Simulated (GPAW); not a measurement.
An input for GPAW 26.7.0 (BAs (F-43m)):

```python
import json
import numpy as np
from gpaw.mpi import world
from gpaw.response.g0w0 import G0W0

gw = G0W0('full.gpw',
    filename='gw',
    kpts=[0, 5],
    bands=(2, 6),
    ecut=175,
    nbands=143,
    integrate_gamma='WS',
    ppa=True)
gw.calculate()
res = {mode: {k: v for k, v in r.items() if k != 'sigma_eskwn'}
       for mode, r in gw.all_results.items()}

if world.rank == 0:
    with open('result.json', 'w') as f:
        json.dump(res, f, default=lambda x: x.tolist())
```

```sh
mpirun -n 4 gpaw python run.py
```

The stored states that it reads are on a 6×6×6 mesh. The structure is cubic, space group F-43m (No. 216). The conventional cell has a = 4.777 Å, b = 4.777 Å, c = 4.777 Å, α = 90.00°, β = 90.00°, γ = 90.00°. B has 4 As at 2.07 Å nearest. As has 4 B at 2.07 Å nearest. Farther neighbours are not listed.

**Question.** How long will it take on 4 MPI ranks of Intel Xeon Platinum 8259CL at 2.50GHz (Skylake/Cascade Lake), shared host, and how much memory?

It took 2.5 min; on shared hardware allow 76 s to 5.1 min. Peak host memory was 1.1 GiB.

The screening grows as filled bands × empty bands × pairs of k points, times the square of the screening basis for the matrix.

[Paths, hosts, dates, memory and timing lines, banners, echoed tables and standing remarks are left out of the program output.]

[Logs are printed without paths, hosts, clocks, repeated set-up lines and the standing remarks that a program may print on its own settings, such as how far it seeks lower states.]

[Runs of the session that timed out or met a known fault of the program may be left out.]

[Hosts, paths, dates, database ids (printed as entryN), source tags and the programs' standing remarks are cut or masked in the printed files.]
